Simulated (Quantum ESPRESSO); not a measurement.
## Bands by layer and vacuum level of monolayer InSe, strain +5 %

How far below the vacuum do the levels of monolayer InSe, strain +5 % lie, and where along the normal do they sit? Spin–orbit coupling is left out of the bands unless a step names it.

Main program and level: Quantum ESPRESSO 7.5; DFT, PBEsol, plane waves, ultrasoft GBRV pseudopotentials, scalar-relativistic.

**1. The structure**

The cell holds 4 atoms: 2 Se and 2 In. Its edges and angles: a = 4.200 Å, b = 4.200 Å, c = 20.358 Å, α = 90.0°, β = 90.0°, γ = 120.0°. It derives from InSe. How the cell was made: sheets cut from a layered crystal; 1 sheet; biaxial strain (%): 5. Regions: L1, 1 atom (1 Se); L2, 1 atom (1 In); L3, 1 atom (1 In); rest, 1 atom (1 Se). Vacuum lies along c.

**2. Relaxing the atoms**

Levels and vacuum steps follow bond lengths, so the atoms are relaxed first. A dispersion term is on.

File relax.in:

```
&control
  calculation = 'relax'
  prefix = 'pes'
  outdir = './tmp'
  pseudo_dir = './pp'
  tprnfor = .true.
  nstep = 45
  forc_conv_thr = 0.00117
/
&system
  ibrav = 0
  nat = 4
  ntyp = 2
  ecutwfc = 40.0
  ecutrho = 200.0
  occupations = 'smearing'
  nbnd = 27
  smearing = 'fd'
  degauss = 0.00147
  vdw_corr = 'dft-d3'
  dftd3_version = 4
/
&electrons
  conv_thr = 2.4e-08
  mixing_beta = 0.3
  electron_maxstep = 120
  mixing_mode = 'local-TF'
/
&ions
/
ATOMIC_SPECIES
Se 78.9710 se_pbesol_v1.uspp.F.UPF
In 114.8180 in_pbesol_v1.4.uspp.F.UPF
CELL_PARAMETERS angstrom
 4.200000000 0.000000000 0.000000000
 -2.100000000 3.637306696 0.000000000
 0.000000000 0.000000000 20.357712000
ATOMIC_POSITIONS crystal
Se 0.333333333 0.666666667 0.631589247
In 0.666666667 0.333333333 0.569360054
In 0.666666667 0.333333333 0.430805780
Se 0.333333333 0.666666667 0.368410753
K_POINTS automatic
6 6 1 0 0 0
```

Command:

```sh
$ OMP_NUM_THREADS=1 mpirun -n 4 pw.x -nk 4 -in relax.in > relax.out
```

The program printed:

```text
Program PWSCF v.7.5 starts

     This program is part of the open-source Quantum ESPRESSO suite
     for quantum simulation of materials; please cite
         "P. Giannozzi et al., J. Phys.:Condens. Matter 21 395502 (2009);
         "P. Giannozzi et al., J. Phys.:Condens. Matter 29 465901 (2017);
         "P. Giannozzi et al., J. Chem. Phys. 152 154105 (2020);
          URL
     in publications or presentations arising from this work. More details at

     Parallel version (MPI & OpenMP), running on       4 processor cores
     Number of MPI processes:                 4
     Threads/MPI process:                     1

     MPI processes distributed on     1 nodes
     135333 MiB available memory on the printing compute node when the environment starts

     Current dimensions of program PWSCF are:
     Max number of different atomic species (ntypx) = 10
     Max number of k-points (npk) =  40000
     Max angular momentum in pseudopotentials (lmaxx) =  4
     Message from routine setup:
     using ibrav=0 with symmetry is DISCOURAGED, use correct ibrav instead

     K-points division:     npool     =       4
     Subspace diagonalization in iterative solution of the eigenvalue problem:
     a serial algorithm will be used

     G-vector sticks info
     --------------------
     sticks:   dense  smooth     PW     G-vecs:    dense   smooth      PW
     Sum         859     685    199               100103    71555   11465

     Using Slab Decomposition

     bravais-lattice index     =            0
     lattice parameter (alat)  =       7.9368  a.u.
     unit-cell volume          =    2098.7213 (a.u.)^3
     number of atoms/cell      =            4
     number of atomic types    =            2
     number of electrons       =        38.00
     number of Kohn-Sham states=           27
     kinetic-energy cutoff     =      40.0000  Ry
     charge density cutoff     =     200.0000  Ry
     scf convergence threshold =      2.4E-08
     mixing beta               =       0.3000
     number of iterations used =            8  local-TF  mixing
     energy convergence thresh.=      1.0E-04
     force convergence thresh. =      1.2E-03
     Exchange-correlation= SLA  PW   PSX  PSC
                           (   1   4  10   8   0   0   0)
     nstep                     =           45

     celldm(1)=   7.936850  celldm(2)=   0.000000  celldm(3)=   0.000000
     celldm(4)=   0.000000  celldm(5)=   0.000000  celldm(6)=   0.000000

     crystal axes: (cart. coord. in units of alat)
               a(1) = (   1.000000   0.000000   0.000000 )
               a(2) = (  -0.500000   0.866025   0.000000 )
               a(3) = (   0.000000   0.000000   4.847074 )

     reciprocal axes: (cart. coord. in units 2 pi/alat)
               b(1) = (  1.000000  0.577350 -0.000000 )
               b(2) = (  0.000000  1.154701  0.000000 )
               b(3) = (  0.000000 -0.000000  0.206310 )

     PseudoPot. # 1 for Se read from file:
     ./pp/se_pbesol_v1.uspp.F.UPF
     Pseudo is Ultrasoft + core correction, Zval =  6.0
     Generated by new atomic code, or converted to UPF format
     Using radial grid of  877 points,  6 beta functions with:
                l(1) =   0
                l(2) =   0
                l(3) =   1
                l(4) =   1
                l(5) =   2
                l(6) =   2
     Q(r) pseudized with  8 coefficients,  rinner =    1.300   1.300   1.300
                                                       1.300   1.300

     PseudoPot. # 2 for In read from file:
     ./pp/in_pbesol_v1.4.uspp.F.UPF
     Pseudo is Ultrasoft + core correction, Zval = 13.0
     Generated by new atomic code, or converted to UPF format
     Using radial grid of  889 points,  6 beta functions with:
                l(1) =   0
                l(2) =   0
                l(3) =   1
                l(4) =   1
                l(5) =   2
                l(6) =   2
     Q(r) pseudized with  6 coefficients,  rinner =    1.400   1.400   1.400
                                                       1.400   1.400

     atomic species   valence    mass     pseudopotential
     Se                6.00    78.97100     Se( 1.00)
     In               13.00   114.81800     In( 1.00)

      6 Sym. Ops. (no inversion) found

   Cartesian axes

     site n.     atom                  positions (alat units)
         1        Se     tau(   1) = (  -0.0000000   0.5773503   3.0613600  )
         2        In     tau(   2) = (   0.5000000   0.2886751   2.7597305  )
         3        In     tau(   3) = (   0.5000000   0.2886751   2.0881476  )
         4        Se     tau(   4) = (  -0.0000000   0.5773503   1.7857143  )

     --------------------------------------------
     DFT-D3 Dispersion Correction (3-body terms):
     --------------------------------------------
       Reference C6 values for interpolation:

         atom   Coordination number   C6
         Se         0.000           427.35
         Se         0.990           427.57
         Se         1.981           421.05
         In         0.000          1515.48
         In         0.963          1357.98
         In         1.938           855.83
         In         2.935           621.66

       Values used:

         atom   Coordination number  R0_AB[au]  C6      C8
         Se         2.862            3.332    421.05  29958.37
         In         4.100            4.027    621.66  91928.90
         In         4.098            4.027    621.66  91928.90
         Se         2.860            3.332    421.05  29958.37

         Molecular C6 ( Ry / a.u.^6 ) =      8254.71

     number of k points=     7  Fermi-Dirac smearing, width (Ry)=  0.0015
                       cart. coord. in units 2pi/alat
        k(    1) = (   0.0000000   0.0000000   0.0000000), wk =   0.0555556
        k(    2) = (   0.0000000   0.1924501   0.0000000), wk =   0.3333333
        k(    3) = (   0.0000000   0.3849002   0.0000000), wk =   0.3333333
        k(    4) = (   0.0000000  -0.5773503   0.0000000), wk =   0.1666667
        k(    5) = (   0.1666667   0.2886751   0.0000000), wk =   0.3333333
        k(    6) = (   0.1666667   0.4811252   0.0000000), wk =   0.6666667
        k(    7) = (   0.3333333   0.5773503   0.0000000), wk =   0.1111111

     Dense  grid:   100103 G-vectors     FFT dimensions: (  36,  36, 180)

     Smooth grid:    71555 G-vectors     FFT dimensions: (  32,  32, 160)

     Estimated max dynamical RAM per process >     157.01 MB

     Estimated total dynamical RAM >     554.70 MB

     Initial potential from superposition of free atoms

     starting charge      34.9999, renormalised to      38.0000

[...]
Forces acting on atoms (cartesian axes, Ry/au):

     atom    1 type  1   force =     0.00000000    0.00000000    0.00251308
     atom    2 type  2   force =     0.00000000    0.00000000   -0.00452025
     atom    3 type  2   force =     0.00000000   -0.00000000    0.00488110
     atom    4 type  1   force =     0.00000000    0.00000000   -0.00287392

     Total force =     0.007670     Total SCF correction =     0.000062
     Energy error            =      3.6E-04 Ry
     Gradient error          =      4.9E-03 Ry/Bohr

     number of scf cycles    =   8
     number of bfgs steps    =   7

     energy             old  =    -353.1572176660 Ry
     energy             new  =    -353.1575788323 Ry

     CASE: energy            _new < energy            _old

     new trust radius        =       0.0110718491 bohr
     new conv_thr            =       0.0000000009 Ry

ATOMIC_POSITIONS (crystal)
Se               0.3333333330        0.6666666670        0.6246267565
In               0.6666666670        0.3333333330        0.5680071924
In               0.6666666670        0.3333333330        0.4320483728
Se               0.3333333330        0.6666666670        0.3754835123

     XML data file
     NEW-OLD atomic charge density approx. for the potential

[...]
per-process dynamical memory:    85.0 Mb

     Self-consistent Calculation

[...]
total energy              =    -353.15766071 Ry
[...]
iteration #  4     ecut=    40.00 Ry     beta= 0.30
     Davidson diagonalization with overlap
     ethr =  1.49E-08,  avg # of iterations =  2.9

[...]
total cpu time spent up to now is      100.8 secs

     total energy              =    -353.15765960 Ry
     estimated scf accuracy    <       0.00000406 Ry

     iteration #  5     ecut=    40.00 Ry     beta= 0.30
     Davidson diagonalization with overlap
     ethr =  1.07E-08,  avg # of iterations =  2.0

     negative rho (up, down):  1.569E-04 0.000E+00

     total cpu time spent up to now is      101.8 secs

     total energy              =    -353.15765974 Ry
     estimated scf accuracy    <       0.00000099 Ry

     iteration #  6     ecut=    40.00 Ry     beta= 0.30
     Davidson diagonalization with overlap
     ethr =  2.60E-09,  avg # of iterations =  3.6

     negative rho (up, down):  2.168E-04 0.000E+00

     total cpu time spent up to now is      102.8 secs

     total energy              =    -353.15766046 Ry
     estimated scf accuracy    <       0.00000062 Ry

     iteration #  7     ecut=    40.00 Ry     beta= 0.30
     Davidson diagonalization with overlap
     ethr =  1.64E-09,  avg # of iterations =  2.0

     negative rho (up, down):  2.417E-04 0.000E+00

     total cpu time spent up to now is      103.8 secs

     total energy              =    -353.15766062 Ry
     estimated scf accuracy    <       0.00000017 Ry

     iteration #  8     ecut=    40.00 Ry     beta= 0.30
     Davidson diagonalization with overlap
     ethr =  4.36E-10,  avg # of iterations =  1.7

     negative rho (up, down):  3.203E-04 0.000E+00

     total cpu time spent up to now is      104.8 secs

     total energy              =    -353.15766069 Ry
     estimated scf accuracy    <       0.00000009 Ry

     iteration #  9     ecut=    40.00 Ry     beta= 0.30
     Davidson diagonalization with overlap
     ethr =  2.49E-10,  avg # of iterations =  2.1

     negative rho (up, down):  3.313E-04 0.000E+00

     total cpu time spent up to now is      105.8 secs

     total energy              =    -353.15766070 Ry
     estimated scf accuracy    <          7.4E-09 Ry

     iteration # 10     ecut=    40.00 Ry     beta= 0.30
     Davidson diagonalization with overlap
     ethr =  1.95E-11,  avg # of iterations =  1.9

     negative rho (up, down):  3.385E-04 0.000E+00

     total cpu time spent up to now is      106.8 secs

     total energy              =    -353.15766070 Ry
     estimated scf accuracy    <          1.9E-09 Ry

     iteration # 11     ecut=    40.00 Ry     beta= 0.30
     Davidson diagonalization with overlap
     ethr =  5.09E-12,  avg # of iterations =  2.9

     negative rho (up, down):  3.414E-04 0.000E+00

     total cpu time spent up to now is      107.6 secs

     End of self-consistent calculation

          k = 0.0000 0.0000 0.0000 (  8855 PWs)   bands (ev):

[...]
4.0542   4.0955   4.0955

          k = 0.0000 0.1925 0.0000 (  8922 PWs)   bands (ev):

[...]
4.1193   4.3818   4.6640

          k = 0.0000 0.3849 0.0000 (  8964 PWs)   bands (ev):

[...]
4.7989   4.9705   5.6127

          k = 0.0000-0.5774 0.0000 (  9006 PWs)   bands (ev):

[...]
5.5202   5.8576   5.9752

          k = 0.1667 0.2887 0.0000 (  8978 PWs)   bands (ev):

[...]
-15.2321 -15.1047 -13.5317 -13.4160  -6.8469  -5.4929  -4.0035  -3.5067
    -3.2666  -3.1306  -1.6337   1.0861   1.5898   2.1609   3.2712   3.3881
     4.0881   4.7300   5.0938

          k = 0.1667 0.4811 0.0000 (  8965 PWs)   bands (ev):

   -15.7487 -15.6588 -15.6418 -15.5106 -15.4240 -15.3644 -15.3551 -15.2661
   -15.2376 -15.0758 -13.1594 -13.0785  -7.2008  -6.2585  -4.2772  -3.8673
    -3.6788  -2.9004  -2.2683   1.1697   1.1740   2.6133   3.3049   3.3556
     4.8358   5.7059   5.7369

          k = 0.3333 0.5774 0.0000 (  9018 PWs)   bands (ev):

   -15.7537 -15.6642 -15.6577 -15.5181 -15.4159 -15.3707 -15.3551 -15.2533
   -15.2508 -15.0698 -13.0258 -12.9584  -7.2419  -6.3295  -4.7889  -4.4440
    -3.3108  -2.7811  -2.6350   1.1833   1.5147   2.5611   3.8302   4.0636
     5.1807   5.6365   6.0699

     the Fermi energy is    -1.0261 ev

!    total energy              =    -353.15766071 Ry
     estimated scf accuracy    <          5.4E-10 Ry
     smearing contrib. (-TS)   =      -0.00000000 Ry
     internal energy E=F+TS    =    -353.15766071 Ry

     The total energy is F=E-TS. E is the sum of the following terms:
     one-electron contribution =   -1094.74202113 Ry
     hartree contribution      =     561.84991429 Ry
     xc contribution           =    -133.48347371 Ry
     ewald contribution        =     313.27215787 Ry
     DFT-D3 Dispersion         =      -0.05423802 Ry

     convergence has been achieved in  11 iterations

     negative rho (up, down):  3.414E-04 0.000E+00

     Forces acting on atoms (cartesian axes, Ry/au):

     atom    1 type  1   force =     0.00000000   -0.00000000    0.00085672
     atom    2 type  2   force =     0.00000000    0.00000000   -0.00068279
     atom    3 type  2   force =     0.00000000    0.00000000    0.00091409
     atom    4 type  1   force =     0.00000000    0.00000000   -0.00108802

     Total force =     0.001794     Total SCF correction =     0.000073
     Energy error            =      8.2E-05 Ry
     Gradient error          =      1.1E-03 Ry/Bohr

     bfgs converged in   9 scf cycles and   8 bfgs steps
     (criteria: energy <  1.0E-04 Ry, force <  1.2E-03 Ry/Bohr)

     End of BFGS Geometry Optimization

     Final energy             =    -353.1576607079 Ry

     File ./tmp/pes.bfgs deleted, as requested
Begin final coordinates

ATOMIC_POSITIONS (crystal)
Se               0.3333333330        0.6666666670        0.6246267565
In               0.6666666670        0.3333333330        0.5680071924
In               0.6666666670        0.3333333330        0.4320483728
Se               0.3333333330        0.6666666670        0.3754835123
End final coordinates

     XML data file, charge density, pseudopotentials, collected wavefunctions

     Called by init_run:

     Called by electrons:

     Called by c_bands:

     Called by *egterg:

     Called by h_psi:
                                        0.00s GPU  (     816 calls)

     General routines

     Parallel routines

=------------------------------------------------------------------------------=
   JOB DONE.
=------------------------------------------------------------------------------=
```

Wall time 1.8 min (4 MPI ranks of AMD EPYC 9R14 (Zen 4), shared host).

Relaxation path:

```csv
step,energy less that of the first step (eV),largest force (eV/Å)
1,0.0000,0.6025
2,-0.0164,0.5030
3,-0.0294,0.4062
4,-0.0428,0.2779
5,-0.0543,0.2784
6,-0.0607,0.3362
7,-0.0676,0.2907
8,-0.0725,0.1255
9,-0.0736,0.0280
```

The atoms that moved most (Å):

```csv
atom,dx,dy,dz,length
Se4,0.000,0.000,0.144,0.144
Se1,0.000,0.000,-0.142,0.142
In2,0.000,0.000,-0.028,0.028
In3,0.000,0.000,0.025,0.025
```

The relaxed structure:

```xyz
4
Lattice="4.2000 0.0000 0.0000 -2.1000 3.6373 0.0000 0.0000 0.0000 20.3577" Properties=species:S:1:pos:R:3
Se    0.0000    2.4249   12.7160
In    2.1000    1.2124   11.5633
In    2.1000    1.2124    8.7955
Se    0.0000    2.4249    7.6440
```

Numbers from this step:

```
free energy       : -4804.9548 eV
Fermi energy      : -1.026 eV
gap on the k-mesh : 0.7514 eV
```

The relaxation ends 18 meV an atom lower, with a largest force of 0.028 eV/Å.

(Part 1 of 3 ends here.)

[Logs are printed without paths, hosts, clocks, repeated set-up lines and the standing remarks that a program may print on its own settings, such as how far it seeks lower states.]

[Hosts, paths, dates, database ids (printed as entryN), source tags and the programs' standing remarks are cut or masked in the printed files.]

[Maps of the electrostatic potential energy from the unnamed code leave out the sawtooth potential of an applied field or a dipole correction, so their vacuum need not be flat; work functions include it.]
